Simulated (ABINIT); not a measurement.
An input for ABINIT 10.8.3 (HgS (P3_221)):

```
acell 3*1.0 Angstrom
rprim 
  4.430708136521 0.000000000020 0.000000000000
  -2.215354068278 3.837105802972 0.000000000000
  0.000000000000 0.000000000000 9.745591000000
ntypat 2
znucl 80 16
natom 6
typat 1 1 1 2 2 2
xred 
  0.241550000000 0.000000000000 0.666666666667
  0.758450000000 0.758450000000 -0.000000000000
  0.000000000000 0.241550000000 0.333333333333
  0.543488000000 0.000000000000 0.166666666667
  0.456512000000 0.456512000000 0.500000000000
  0.000000000000 0.543488000000 0.833333333333
pp_dirpath "pseudos"
pseudos "Hg.upf, S.upf"
ecut 29
ngkpt 3 3 2
nshiftk 1
shiftk 0 0 0
kptopt 1
chksymbreak 0
istwfk *1
occopt 1
irdwfk 1
optdriver 4
nband 157
gwcalctyp 10
ecutsigx 29
symsigma 1
nkptgw 6
kptgw 
  0.0000000000 0.0000000000 0.0000000000
  0.3333333333 0.0000000000 0.0000000000
  0.3333333333 0.3333333333 0.0000000000
  0.0000000000 0.0000000000 0.5000000000
  0.3333333333 0.0000000000 0.5000000000
  0.3333333333 0.3333333333 0.5000000000
bdgw 
  16 51
  16 51
  16 51
  16 51
  16 51
  16 51
ecuteps 3.8
irdscr 1
ppmodel 1
irdqps 1
indata_prefix "in"
outdata_prefix "out"
tmpdata_prefix "tmp"
```

```sh
OMP_NUM_THREADS=1 mpirun -n 4 abinit run.abi > log
```

**Question.** Estimate wall time and host memory on 4 MPI ranks of Arm Neoverse V1, shared host.

It took 10 min; on shared hardware allow 5.2 min to 21 min. Peak host memory was 3.4 GiB.

[Paths, hosts, dates, memory and timing lines, banners, echoed tables and standing remarks are left out of the program output.]

[Logs are printed without paths, hosts, clocks, repeated set-up lines and the standing remarks that a program may print on its own settings, such as how far it seeks lower states.]

[Runs of the session that timed out or met a known fault of the program may be left out.]

[Hosts, paths, dates, database ids (printed as entryN), source tags and the programs' standing remarks are cut or masked in the printed files.]

[G0W0 gaps are taken among the corrected bands and points alone; a level outside them can change the order at an edge.]

[Where the unnamed code stands beside ABINIT at settings called matched, ABINIT's density can come from a denser mesh and the files from another edition; pairs whose starting gaps differed by over 0.03 eV were left out, so agreement reads better than it is.]
